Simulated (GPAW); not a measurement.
## Optical spectrum of SiO2, level by level

How far do the settings move the optical read-outs of SiO2?

Method: DFT, PBE, plane-wave PAW (GPAW data sets), scalar-relativistic, RPA, optical limit, in GPAW 26.7.0.

Report form: the programs' logs are mostly left out.

### 1. The structure

Symmetry: P3_221, No. 154, trigonal system. The conventional cell has a = 4.916 Å, b = 4.916 Å, c = 5.408 Å, α = 90.00°, β = 90.00°, γ = 120.00°. Nearest to Si lie 4 O at 1.61 Å. Nearest to O lie 2 Si at 1.61 Å. Farther neighbours and most contacts between anions are not listed.

Structure file:

```
Si O
1.0
     4.91636    0.00000    0.00000
    -2.45818    4.25769    0.00000
     0.00000    0.00000    5.40840
Si O
3 6
Direct
  0.53027 0.53027 0.00000
  0.00000 0.46973 0.33333
  0.46973 0.00000 0.66667
  0.58646 0.85404 0.88109
  0.14596 0.73242 0.54775
  0.26758 0.41354 0.21442
  0.85404 0.58646 0.11891
  0.73242 0.14596 0.45225
  0.41354 0.26758 0.78558
```

### 2. Ground state

First the ground state: is it a metal or has it a gap?

This step: DFT, PBE, plane-wave PAW (GPAW data sets), scalar-relativistic, ground state (GPAW 26.7.0).

File gs.py:

```python
from ase import Atoms
from ase.dft.bandgap import bandgap
from gpaw import GPAW, PW, FermiDirac

atoms = Atoms(['Si', 'Si', 'Si', 'O', 'O', 'O', 'O', 'O', 'O'],
              cell=[[4.916360000000, 0.000000000000, 0.000000000000],
                    [-2.458180000000, 4.257692654100, 0.000000000000],
                    [0.000000000000, 0.000000000000, 5.408400000000]],
              scaled_positions=[[0.530270000000, 0.530270000000, 0.000000000000],
                                [0.000000000000, 0.469730000000, 0.333333333300],
                                [0.469730000000, 0.000000000000, 0.666666666700],
                                [0.586460000000, 0.854040000000, 0.881086666700],
                                [0.145960000000, 0.732420000000, 0.547753333300],
                                [0.267580000000, 0.413540000000, 0.214420000000],
                                [0.854040000000, 0.586460000000, 0.118913333300],
                                [0.732420000000, 0.145960000000, 0.452246666700],
                                [0.413540000000, 0.267580000000, 0.785580000000]],
              pbc=[True, True, True])
atoms.calc = GPAW(mode=PW(550), xc='PBE', kpts={'size': (6, 6, 5), 'gamma': True},
                  occupations=FermiDirac(0.05), maxiter=150, txt='gs.txt')
print('energy (eV)', atoms.get_potential_energy())
print('Fermi level (eV)', atoms.calc.get_fermi_level())
print('valence electrons', atoms.calc.get_number_of_electrons())
print('gap (eV)', bandgap(atoms.calc, output=None)[0])
print('direct gap (eV)', bandgap(atoms.calc, direct=True, output=None)[0])
atoms.calc.write('gs.gpw')
```

Command:

```sh
$ OMP_NUM_THREADS=1 python gs.py
```

The job ended after 1.9 min (1 thread of Arm Neoverse V1, shared host; peak memory 0.31 GiB).

This step gave:

```
energy                 : -70.3560 eV
Fermi energy           : 2.681 eV
gap on the k-mesh      : 6.010 eV
direct gap on the mesh : 6.330 eV
electrons              : 48
```

There is a gap, 6.01 eV on this mesh (points off the mesh can give less), so no carriers' term is needed.

### 3. Bands for the response

At the fixed density, many empty bands are solved on the mesh of the response, since the spectrum sums over them.

This step: DFT, PBE, plane-wave PAW (GPAW data sets), scalar-relativistic, bands at fixed density (GPAW 26.7.0).

File nscf.py:

```python
from ase.dft.bandgap import bandgap
from gpaw import GPAW, FermiDirac

calc = GPAW('gs.gpw').fixed_density(kpts={'size': (6, 6, 5), 'gamma': True}, nbands=72, convergence={'bands': 66},
                                    occupations=FermiDirac(0.001), txt='nscf.txt')
print('gap (eV)', bandgap(calc, output=None)[0])
print('direct gap (eV)', bandgap(calc, direct=True, output=None)[0])
print('top band over the Fermi level (eV)', min(calc.get_eigenvalues(kpt=k)[65] for k in range(len(calc.get_ibz_k_points()))) - calc.get_fermi_level())
calc.write('full.gpw', mode='all')
```

Command:

```sh
$ OMP_NUM_THREADS=1 python nscf.py
```

Elapsed: 8.7 min, on 1 thread; peak memory 0.46 GiB.

### 4. Dielectric function, RPA

Local fields let the induced charge screen the field inside the cell, which as a rule lowers ε, most along directions where the density is uneven.

This step: DFT, PBE, plane-wave PAW (GPAW data sets), scalar-relativistic, RPA, optical limit (GPAW 26.7.0).

File df.py:

```python
from gpaw.response.df import DielectricFunction

df = DielectricFunction('full.gpw', frequencies={'type': 'nonlinear', 'domega0': 0.03, 'omega2': 8},
                        ecut=50,
                        eta=0.12,
                        nbands=66,
                        txt='df.txt')
for direction in ['x', 'z']:
    df.get_dielectric_function(xc='RPA', direction=direction, filename=f'df_{direction}.csv')
```

Command:

```sh
$ OMP_NUM_THREADS=1 python df.py
```

Elapsed: 60 s, on 1 thread; peak memory 0.39 GiB.

Numbers from this step:

- electronic dielectric constant ε∞, mean over x, y and z (by symmetry where fewer were run): 2.321

Sum at mesh points, not converged in k; values under the direct gap are tails of Lorentzian lines. Im ε against photon energy; read off at these points:

```
photon energy (eV)    E ∥ x    E ∥ z
              0.00        0        0
              0.50   9.7e-4  0.00102
              1.00  0.00197  0.00206
              1.50  0.00302  0.00316
              2.00  0.00416  0.00434
              2.50  0.00541  0.00566
              3.00  0.00683  0.00715
              3.50  0.00849  0.00890
              4.00   0.0105   0.0110
              4.50   0.0130   0.0136
              5.00   0.0162   0.0170
              5.50   0.0206   0.0217
              6.00   0.0273   0.0287
              6.50   0.0409   0.0408
              7.00   0.0719   0.0698
              7.50    0.249    0.241
              8.00    0.605    0.764
              8.50    0.689    0.713
              9.00     1.29     1.63
              9.50     1.95     2.57
              9.68     2.23     3.10
             10.00     2.72     2.81
             10.50     2.95     2.32
             11.00     2.37     2.27
             11.50     1.95     1.77
             12.00     1.81     2.06
             12.50     1.90     1.77
             13.00     1.89     2.07
             13.50     1.87     1.80
```

The Im ε (E ∥ x) has its highest peak at 10.4 eV. 

### 5. ALDA kernel with scissors of 2 eV

ALDA on top of RPA lets exchange and correlation respond too.

This step: DFT, PBE, plane-wave PAW (GPAW data sets), scalar-relativistic, linear-response TDDFT with the ALDA kernel, optical limit (GPAW 26.7.0).

df.py, as its differences from that of step 4:

```diff
@@ -6,4 +6,5 @@
                         nbands=66,
+                        eshift=2,
                         txt='df.txt')
 for direction in ['x', 'z']:
-    df.get_dielectric_function(xc='RPA', direction=direction, filename=f'df_{direction}.csv')
+    df.get_dielectric_function(xc='ALDA', direction=direction, filename=f'df_{direction}.csv')
```

Command:

```sh
$ OMP_NUM_THREADS=1 python df.py
```

Run time: 87 s. Hardware: 1 thread; peak memory 0.75 GiB.

This step gave:

```
electronic dielectric constant ε∞, mean over x, y and z (by symmetry where fewer were run) : 2.199
```

The runs together, line E ∥ x. Table of Im ε, E ∥ x by photon energy; read off at these points:

```
photon energy (eV)  base run  ALDA kernel with scissors of 2 eV
              0.00         0                                  0
              0.50    9.7e-4                             6.3e-4
              1.00   0.00197                            0.00128
              1.50   0.00302                            0.00194
              2.00   0.00416                            0.00264
              2.50   0.00541                            0.00339
              3.00   0.00683                            0.00421
              3.50   0.00849                            0.00511
              4.00    0.0105                            0.00612
              4.50    0.0130                            0.00728
              5.00    0.0162                            0.00864
              5.50    0.0206                             0.0103
              6.00    0.0273                             0.0123
              6.50    0.0409                             0.0148
              7.00    0.0719                             0.0181
              7.50     0.249                             0.0226
              8.00     0.605                             0.0296
              8.50     0.689                             0.0437
              9.00      1.29                             0.0758
              9.50      1.95                              0.251
             10.00      2.72                              0.628
             10.50      2.95                              0.717
             11.00      2.37                               1.36
             11.50      1.95                               2.06
             12.00      1.81                               2.87
             12.42      1.86                               3.13
             12.50      1.90                               3.00
             13.00      1.89                               2.38
             13.50      1.87                               2.02
```

ε∞ goes from 2.32 to 2.20, at about the same cost with the bands' step included (this step alone took 87 s, against 60 s). Kernel and scissors change together here, so their effects are mixed.

### 6. Results

```json
{"electronic dielectric constant ε∞, mean over x, y and z (by symmetry where fewer were run) (RPA)": "2.32"}
```

What this shows: ε∞ moves in “ALDA kernel with scissors of 2 eV” (-5 %). On the mesh the gap is 6.01 eV and the least direct gap 6.33 eV, so on this mesh the band edges lie at different points. In the base spectrum excitons and phonon-assisted transitions are missing; PBE gaps are as a rule too small, which pulls the onset down and ε∞ up. In this version of GPAW the matrix elements of the optical limit are incomplete, which can lower ε − 1 by up to a tenth where first-row anions or d states rule, and shift it by more in d metals. In the base run the sum runs over mesh points 0.25 Å⁻¹ apart with no interpolation, so peaks are partly noise of the mesh and static values carry its error.

[Machine, clock and banner lines and Python warnings are left out of the logs.]

[Logs are printed without paths, hosts, clocks, repeated set-up lines and the standing remarks that a program may print on its own settings, such as how far it seeks lower states.]

[Hosts, paths, dates, database ids (printed as entryN), source tags and the programs' standing remarks are cut or masked in the printed files.]
